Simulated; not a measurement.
**AlN (F-43m): O_N, q = +1**

One charge state (+1) of a substitutional impurity in AlN (F-43m), run in a cell of 54 host atoms with 1 N taken out and 1 O put in.

Main program and level: unnamed code; plane-wave PAW DFT, r2SCAN; relaxation and single points of a defect supercell at fixed charge in a uniform background.

**1. The starting structure**

The cell holds 54 atoms: 27 Al, 26 N and 1 O. Cell: a = 9.269 Å, b = 9.269 Å, c = 9.269 Å, α = 60.0°, β = 60.0°, γ = 60.0°. It derives from AlN (space group F-43m). Nearest the centre at fractional (0.417, 0.417, 0.417): O28 at 0.00 Å, Al29 at 1.89 Å, Al33 at 1.89 Å, Al45 at 1.89 Å, Al27 at 1.89 Å, N44 at 3.09 Å, N34 at 3.09 Å, N32 at 3.09 Å. The cell carries charge +1.

Structure file:

```xyz
54
Lattice="0.0000 6.5542 6.5542 6.5542 0.0000 6.5542 6.5542 6.5542 0.0000" Properties=species:S:1:pos:R:3 pbc="T T T"
Al    0.0000    0.0000    0.0000
N     1.0924    1.0924    1.0924
Al    2.1847    2.1847    0.0000
N     3.2771    3.2771    1.0924
Al    4.3695    4.3695    0.0000
N     5.4618    5.4618    1.0924
Al    2.1847    0.0000    2.1847
N     3.2771    1.0924    3.2771
Al    4.3695    2.1847    2.1847
N     5.4618    3.2771    3.2771
Al    6.5542    4.3695    2.1847
N     7.6466    5.4618    3.2771
Al    4.3695    0.0000    4.3695
N     5.4618    1.0924    5.4618
Al    6.5542    2.1847    4.3695
N     7.6466    3.2771    5.4618
Al    8.7389    4.3695    4.3695
N     9.8313    5.4618    5.4618
Al    0.0000    2.1847    2.1847
N     1.0924    3.2771    3.2771
Al    2.1847    4.3695    2.1847
N     3.2771    5.4618    3.2771
Al    4.3695    6.5542    2.1847
N     5.4618    7.6466    3.2771
Al    2.1847    2.1847    4.3695
N     3.2771    3.2771    5.4618
Al    4.3695    4.3695    4.3695
O     5.4618    5.4618    5.4618
Al    6.5542    6.5542    4.3695
N     7.6466    7.6466    5.4618
Al    4.3695    2.1847    6.5542
N     5.4618    3.2771    7.6466
Al    6.5542    4.3695    6.5542
N     7.6466    5.4618    7.6466
Al    8.7389    6.5542    6.5542
N     9.8313    7.6466    7.6466
Al    0.0000    4.3695    4.3695
N     1.0924    5.4618    5.4618
Al    2.1847    6.5542    4.3695
N     3.2771    7.6466    5.4618
Al    4.3695    8.7389    4.3695
N     5.4618    9.8313    5.4618
Al    2.1847    4.3695    6.5542
N     3.2771    5.4618    7.6466
Al    4.3695    6.5542    6.5542
N     5.4618    7.6466    7.6466
Al    6.5542    8.7389    6.5542
N     7.6466    9.8313    7.6466
Al    4.3695    4.3695    8.7389
N     5.4618    5.4618    9.8313
Al    6.5542    6.5542    8.7389
N     7.6466    7.6466    9.8313
Al    8.7389    8.7389    8.7389
N     9.8313    9.8313    9.8313
```

The host's dielectric constants go in as inputs: 4.64 for the electrons alone, 8.51 with the ions, computed on the host (DFPT, PBEsol, on the r2SCAN cell), and a cell off the functional's own equilibrium shifts the ionic part.

The cell's shortest repeat is 9.3 Å.

**2. Relaxing the atoms, r2SCAN**

Each atom starts 0.05 Å or so off its site in a random direction: a symmetric start keeps its symmetry, and would miss off-centre moves and Jahn–Teller distortions. Forces are taken at one point at (¼, ¼, ¼). The cell holds 1 electron fewer than the neutral one, with a uniform background that keeps it neutral on the whole.

Input file qp1.relax/input.yaml:

```yaml
crystal:
  lattice:
    - [0.0, 2.18472995, 2.18472995]
    - [2.18472995, 0.0, 2.18472995]
    - [2.18472995, 2.18472995, 0.0]
  atoms:
    - { symbol: Al, position: [0.0, 0.0, 0.0] }
    - { symbol: "N", position: [0.25, 0.25, 0.25] }
  supercell: [3, 3, 3]
  defects: [{ substitution: { at: 27, symbol: O } }]
total_charge: 1
basis:
  ecutwfc: 500
  xc_grid: 2
hamiltonian:
  xc: r2scan
  pseudopotentials: { kind: paw, paw: { folder: soft_1 } }
kpoints:
  mp_grid: { grid: [1, 1, 1], shift: [0.25, 0.25, 0.25] }
scf:
  occupations: { method: fixed }
  max_iter: 80
output:
  forces: true
  charged_corrections: { epsilon: 4.64, static_epsilon: 8.51 }
relax:
  f_tol: 0.02
  max_steps: 80
  random_displacement: { amplitude: 0.05, seed: 6788 }
checkpoint:
  write: "../qp1.relax.run"
  compress: false
  write_wavefunctions: true
  write_every: 100000
```

Command:

```console
> dft run input.yaml --threads 4 --pin off --max-ram 7536MiB --backend cpu --events-out ev --progress --plain --runs-dir out
```

Numbers of over 12 decimals in the logs are rounded to 6 here.

The log of the run:

```text
[... repeated set-up lines and file paths are left out, and long positions are rounded to six places ...]
Engine: dft, aarch64-unknown-linux-gnu
Pseudopotentials: kind: paw
Pseudopotential: Al, paw, valence charge 3, recommended cutoff 500 eV (meta_gga), soft_1/Al.paw
Pseudopotential: N, paw, valence charge 5, recommended cutoff 500 eV (meta_gga), soft_1/N.paw
Pseudopotential: O, paw, valence charge 6, recommended cutoff 500 eV (meta_gga), soft_1/O.paw
Functional definition: r2SCAN
  parameter k0 = 0.174
  parameter k1 = 0.065
  parameter a1 = 4.9479
  exchange = r2scan_x(k0 = k0, k1 = k1, a1 = a1)
  correlation = r2scan_c
Crystal: 54 atoms, lattice volume = 563.102 Å³
Basis set: ecut = 500 eV, 14331 PW (Γ), exchange–correlation on 144×144×144 points (8 copies of the dense FFT grid, shifted against one another)
Bands: 162, of which v1, the nominal top of the filled ones, is band 108 counted from 1 (107 counted from 0)
Symmetry: 1 space group operations
k-points: 1
Non-local potential: Al, projectors of the file, l = 0: 2, l = 1: 2, l = 2: 1
Non-local potential: N, projectors of the file, l = 0: 2, l = 1: 2, l = 2: 1
Non-local potential: O, projectors of the file, l = 0: 2, l = 1: 2, l = 2: 1
PAW form: soft (Blöchl's): semilocal exchange-correlation on the pseudo side does not see the compensation charge
PAW frozen core: Al, regenerated for the run's functional (the file was generated under x = pbe(κ = 0.804, μ = 0.219515), c = pbe(β = 0.066725))
PAW frozen core: N, regenerated for the run's functional (the file was generated under x = pbe(κ = 0.804, μ = 0.219515), c = pbe(β = 0.066725))
PAW frozen core: O, regenerated for the run's functional (the file was generated under x = pbe(κ = 0.804, μ = 0.219515), c = pbe(β = 0.066725))
PAW one-centre angular grid: Al, 302 points (default); XC on 160 Gauss nodes
PAW one-centre angular grid: N, 302 points (default); XC on 160 Gauss nodes
PAW one-centre angular grid: O, 302 points (default); XC on 160 Gauss nodes
Initial density: superposition of atomic densities (chi_scale 0.1, normalization cell, long waves kept (reshape's long-wave potential 0.18 eV rms))
Initial wavefunctions: pseudopotential atomic-orbital guess
Functional: x = r2scan, c = r2scan; τ floored in thin density (d = 2e-4 eV/Å³)
SCF iter   1: F=—  HF=-25290.702433 eV  |F-HF|=—  |Δ(HF+E_count)|=         —  Δρ=1.42e-1  dr2=1.46e2  dr2_τ=1.55e1  ethr=3.10e-3  ⟨swp⟩=5.0  Hψ=526  notcnv=0  defer=50
preconditioner: auto → Resta (q_TF=auto, 2.326 Å⁻¹)  ε∞=3.2  [insulator: Δε(μ)=5.830 eV  Ē_g=15.412 eV  n_scr=112 (ndim 8)  ℏωp=23.0 eV  f_vac=0.000  ε∞_Penn≈3.2]
SCF iter   2: F=—  HF=-25253.926385 eV  |F-HF|=—  |Δ(HF+E_count)|=    3.68e1  Δρ=4.88e-2  dr2=1.01e1  dr2_τ=3.20e0  ethr=3.10e-3  ⟨swp⟩=3.0  Hψ=325  notcnv=0  defer=50
SCF iter   3: F=—  HF=-25256.233911 eV  |F-HF|=—  |Δ(HF+E_count)|=    2.31e0  Δρ=2.50e-2  dr2=2.45e0  dr2_τ=1.27e-1  ethr=3.10e-3  ⟨swp⟩=2.0  Hψ=282  notcnv=0  defer=50
SCF iter   4: F=—  HF=-25256.468838 eV  |F-HF|=—  |Δ(HF+E_count)|=   2.35e-1  Δρ=5.20e-3  dr2=1.07e-1  dr2_τ=1.60e-2  ethr=1.13e-3  ⟨swp⟩=3.0  Hψ=200  notcnv=0  defer=51
SCF iter   5: F=—  HF=-25256.450312 eV  |F-HF|=—  |Δ(HF+E_count)|=   1.85e-2  Δρ=1.34e-3  dr2=7.02e-3  dr2_τ=9.87e-4  ethr=4.95e-5  ⟨swp⟩=3.0  Hψ=281  notcnv=0  defer=52
SCF iter   6: F=—  HF=-25256.451048 eV  |F-HF|=—  |Δ(HF+E_count)|=   7.36e-4  Δρ=2.94e-4  dr2=4.85e-4  dr2_τ=2.54e-5  ethr=3.25e-6  ⟨swp⟩=2.0  Hψ=222  notcnv=0  defer=52
SCF iter   7: F=—  HF=-25256.451206 eV  |F-HF|=—  |Δ(HF+E_count)|=   1.58e-4  Δρ=7.31e-5  dr2=2.69e-5  dr2_τ=3.78e-6  ethr=2.24e-7  ⟨swp⟩=2.0  Hψ=222  notcnv=0  defer=52
SCF iter   8: F=-25256.451202 eV  HF=-25256.451204 eV  |F-HF|=1.32e-6  |Δ(HF+E_count)|=   2.79e-6  Δρ=2.34e-5  dr2=2.68e-6  dr2_τ=4.86e-7  ethr=4.63e-9  ⟨swp⟩=4.0  Hψ=429  notcnv=0
SCF 1 converged in 8 iterations: F = -25256.451202 eV  dr2 = 2.68e-6
  greatest PAW one-centre occupation: 0.865 electrons in one spin orbital (limit 2), on the O atom at site 27 (counted from 0), in its partial waves of l = 0
relax step   1: F+E_penalty+E_count = -25256.45120221 eV  Δ(F+E_penalty+E_count) = +0.000e0 eV  max|allowed force component| = 2.120e0 eV/Å  Δτ_max = 0.0000 Å  (8 SCF iters, dr2 threshold 1.00e-5 eV, accepted)
[... the SCF cycles and remarks between the steps are left out from here to the last step ...]
relax step   2: F+E_penalty+E_count = -25257.71483803 eV  Δ(F+E_penalty+E_count) = -1.264e0 eV  max|allowed force component| = 1.173e0 eV/Å  Δτ_max = 0.0656 Å  (6 SCF iters, dr2 threshold 1.00e-4 eV, accepted)
relax step   3: F+E_penalty+E_count = -25258.14211700 eV  Δ(F+E_penalty+E_count) = -4.273e-1 eV  max|allowed force component| = 5.469e-2 eV/Å  Δτ_max = 0.0595 Å  (5 SCF iters, dr2 threshold 8.59e-5 eV, accepted)
relax step   4: F+E_penalty+E_count = -25258.14212257 eV  Δ(F+E_penalty+E_count) = -5.572e-6 eV  max|allowed force component| = 5.459e-2 eV/Å  Δτ_max = 0.0000 Å  (4 SCF iters, accepted)
relax step   5: F+E_penalty+E_count = -25258.13943893 eV  Δ(F+E_penalty+E_count) = +2.684e-3 eV  max|allowed force component| = 7.755e-2 eV/Å  Δτ_max = 0.0077 Å  (6 SCF iters, rejected (line search))
SCF iter   1: F=—  HF=-25258.144230 eV  |F-HF|=—  |Δ(HF+E_count)|=         —  Δρ=4.85e-4  dr2=1.46e-3  dr2_τ=4.00e-3  ethr=6.30e-6  ⟨swp⟩=5.0  Hψ=326  notcnv=0  defer=51
SCF iter   2: F=—  HF=-25258.143851 eV  |F-HF|=—  |Δ(HF+E_count)|=   3.79e-4  Δρ=2.56e-4  dr2=4.18e-4  dr2_τ=4.36e-6  ethr=6.77e-7  ⟨swp⟩=2.0  Hψ=271  notcnv=0  defer=51
SCF iter   3: F=—  HF=-25258.143709 eV  |F-HF|=—  |Δ(HF+E_count)|=   1.42e-4  Δρ=5.02e-5  dr2=8.50e-6  dr2_τ=1.48e-6  ethr=1.93e-7  ⟨swp⟩=2.0  Hψ=218  notcnv=0  defer=50
SCF iter   4: F=—  HF=-25258.143490 eV  |F-HF|=—  |Δ(HF+E_count)|=   2.19e-4  Δρ=1.99e-5  dr2=1.66e-6  dr2_τ=2.57e-7  ethr=3.94e-9  ⟨swp⟩=2.0  Hψ=219  notcnv=0  defer=50
SCF iter   5: F=—  HF=-25258.143491 eV  |F-HF|=—  |Δ(HF+E_count)|=   3.52e-7  Δρ=7.49e-6  dr2=2.41e-7  dr2_τ=1.17e-8  ethr=7.68e-10  ⟨swp⟩=2.0  Hψ=203  notcnv=0  defer=50
SCF iter   6: F=-25258.143491 eV  HF=-25258.143491 eV  |F-HF|=1.18e-8  |Δ(HF+E_count)|=   1.70e-8  Δρ=2.69e-6  dr2=3.21e-8  dr2_τ=1.43e-9  ethr=4.63e-11  ⟨swp⟩=3.0  Hψ=382  notcnv=0
SCF 6 converged in 6 iterations: F = -25258.143491 eV  dr2 = 3.21e-8
relax step   6: F+E_penalty+E_count = -25258.14349056 eV  Δ(F+E_penalty+E_count) = -1.368e-3 eV  max|allowed force component| = 6.513e-3 eV/Å  Δτ_max = 0.0034 Å  (6 SCF iters, accepted)
NSCF: frozen V_eff on 1 k-points
the band table was solved once a step of the walk had ended and its energy, with any forces and stress, was formed, with the checks that follow a solve (970 applications of the Hamiltonian). They found nothing against the state; [...]
iter 1 solved again at ethr=1.49e-11 eV; its pass at ethr=3.10e-3 eV (dr2=3.22e-8 eV) is discarded
SCF iter   1: F=—  HF=-25258.143491 eV  |F-HF|=—  |Δ(HF+E_count)|=         —  Δρ=2.69e-6  dr2=3.21e-8  dr2_τ=1.43e-9  ethr=1.49e-11  ⟨swp⟩=1.0  Hψ=453  notcnv=0
SCF iter   2: F=-25258.143491 eV  HF=-25258.143491 eV  |F-HF|=1.27e-9  |Δ(HF+E_count)|=   4.80e-9  Δρ=1.44e-6  dr2=8.67e-9  dr2_τ=4.43e-10  ethr=1.49e-11  ⟨swp⟩=3.0  Hψ=355  notcnv=0
SCF 7 converged in 2 iterations: F = -25258.143491 eV  dr2 = 8.67e-9
NSCF: frozen V_eff on 1 k-points
the band table was solved once a step of the walk had ended and its energy, with any forces and stress, was formed, with the checks that follow a solve (639 applications of the Hamiltonian). They found nothing against the state; [...]
SCF converged after 2 iterations
Free energy (F): -25258.143491 eV
Harris-Foulkes:  -25258.143491 eV  (|F-HF|=1.27e-9)
Internal energy: -25258.143491 eV  (E = F + TS)
E sigma→0 (E₀):  -25258.143491 eV
Fermi energy:    6.710379 eV
--- Per-component energies (eV) ---
  E_band       = 295.276552
  E_kinetic    = 4290.962240
  E_local      = -5864.074828  (includes V_loc(G=0)·N_el)
  E_nonlocal   = 1189.735528
  E_hartree    = 2191.147557
  E_xc         = -2601.672706
  E_vxc        = -3187.021928  (∫ρ·V_xc dr)
  E_paw        = -16368.650448  (= ΣΔE_a)
  E_vpaw       = -687.401328  (= ΣTr[D̂ρ^β])
  E_aug_tail   = 0.000010  (compensation charges beyond the density's cutoff)
  E_vtau       = 170.781877  (kinetic-family band-sum trace: ∫τ·v_τ [+ j·A + Jᵃ·Aᵃ] dr)
  E_ewald      = -8093.167300
  E_core_change = -2.423545  (= ΣΔE_core)
  E_smearing   = -0.000000  (= −TS)
  E_closure    = -0.000000  (closes the sum)
  E_deformation_potential = 17.178557  (in the stress; not in F)
  Σ components = -25258.143491   (vs F -25258.143491, Δ=0.00e0)
--- Forces (eV/Å), atoms counted from 1 ---
  atom   1  Al     0.00287487     0.00504944     0.00361792
  atom   2  N     -0.00107034     0.00198799     0.00038514
  [... 13 atoms left out ...]
  atom  16  N     -0.00334206     0.00205361     0.00094246
  [... 10 atoms left out ...]
  atom  27  Al    -0.00623732    -0.00429225    -0.00113754
  atom  28  O      0.00227002     0.00298954    -0.00196284
  atom  29  Al    -0.00132991    -0.00583781     0.00163765
  atom  30  N      0.00324624     0.00077556    -0.00026754
  [... 1 atom left out ...]
  atom  32  N      0.00308351     0.00063458    -0.00553213
  atom  33  Al     0.00024023    -0.00176175     0.00216273
  atom  34  N     -0.00101705    -0.00285760    -0.00329342
  [... 10 atoms left out ...]
  atom  45  Al    -0.00003896    -0.00241268     0.00388531
  atom  46  N     -0.00038654     0.00065246     0.00037104
  [... 8 atoms left out ...]
  max |Σ_I F_I| component: 1.03e-2 eV/Å
--- Charged-cell corrections in eV (Makov–Payne, q = +1.000 e, ε = 8.510) ---
  F (periodic)     = -25258.143491  (uncorrected; the corrections below are reported, never added to it)
  E_corr1          = +0.295917  (monopole, q²α_M/2εL)
  F Makov-Payne    = -25257.847574  (F + E_corr1; no measured alignment; for a localised charge, not one spread in a band: unchecked)
  no potential alignment in this run, which stands beside a crystal: run the host's input off dft write-host-input, and read the two finished runs by dft place-levels (neither reads a slab, a wire or a sheet, whose cell leaves a vacuum)
--- Band table (eV) ---
  k-point 0: bands = ["-13.2923", "-8.7941", "-8.0968", "-7.7434", [... 154 left out ...] "17.8223", "17.8225", "18.5705", "18.8098"]
--- Relaxed structure (6 steps of the walk, 5 accepted, 0 SCFs on fresh bases) ---
  F+E_penalty+E_count = -25258.14349056 eV   max|allowed force component| = 6.513e-3 eV/Å
  atoms:
    - { symbol: Al, position: [7.30107179388865e-5, -6.518107276803484e-5, -0.000890] }
    - { symbol: N, position: [0.083766, 0.083638, 0.082811] }
    [... 13 atoms left out ...]
    - { symbol: N, position: [0.084928, 0.748634, 0.416475] }
    [... 10 atoms left out ...]
    - { symbol: Al, position: [0.330554, 0.330376, 0.329589] }
    - { symbol: O, position: [0.417147, 0.416970, 0.416097] }
    - { symbol: Al, position: [0.330712, 0.330489, 0.674869] }
    - { symbol: N, position: [0.417448, 0.417257, 0.747836] }
    [... 1 atom left out ...]
    - { symbol: N, position: [0.417462, 0.748671, 0.083937] }
    - { symbol: Al, position: [0.330704, 0.675636, 0.329726] }
    - { symbol: N, position: [0.417455, 0.748672, 0.416462] }
    [... 10 atoms left out ...]
    - { symbol: Al, position: [0.675840, 0.330505, 0.329710] }
    - { symbol: N, position: [0.748838, 0.417272, 0.416443] }
    [... 8 atoms left out ...]
```

Elapsed: 51 s, on 4 threads of Arm Neoverse V1, shared host; peak memory 1.2 GiB.

Step by step:

```csv
step,energy less that of the first step (eV),largest force component (eV/Å)
1,0.0000,2.1203
2,-1.2636,1.1726
3,-1.6909,0.0547
4,-1.6909,0.0546
5,-1.6882,0.0775
6,-1.6923,0.0065
```

Relaxation step 5 was tried and not accepted.

The atoms that moved most (Å, from the sites as typed, ahead of the random displacement, the mean shift of all atoms taken out):

```csv
atom,dx,dy,dz,length
Al27,-0.041,-0.041,-0.042,0.072
Al29,0.038,0.038,-0.040,0.067
Al45,-0.040,0.038,0.038,0.067
Al33,0.038,-0.040,0.038,0.066
N26,0.010,0.010,0.005,0.015
N22,0.010,0.005,0.010,0.015
N10,0.004,0.010,0.010,0.015
N12,-0.008,-0.002,0.011,0.013
```

The largest force component ends at 0.0065 eV/Å, within the tolerance of 0.02 eV/Å. The energy fell by 1.69 eV, counted from the randomly displaced start.

Neighbours of O28 at the end:

```csv
atom,distance (Å)
Al33,1.958
Al45,1.958
Al29,1.958
Al27,1.965
N26,3.076
N44,3.077
N22,3.077
N10,3.077
N32,3.077
N40,3.077
N16,3.077
N12,3.077
N24,3.077
N46,3.077
N30,3.078
N34,3.078
```

[end of part 1 of 2]

[Logs are printed without paths, hosts, clocks, repeated set-up lines and the standing remarks that a program may print on its own settings, such as how far it seeks lower states.]

[Hosts, paths, dates, database ids (printed as entryN), source tags and the programs' standing remarks are cut or masked in the printed files.]

[A defect's name tells the site on which it was built; relaxed atoms can leave that site.]

[For some hosts the program warned that the k-mesh of the response run may be too coarse for force constants and the static dielectric constant; such warnings are not shown here.]
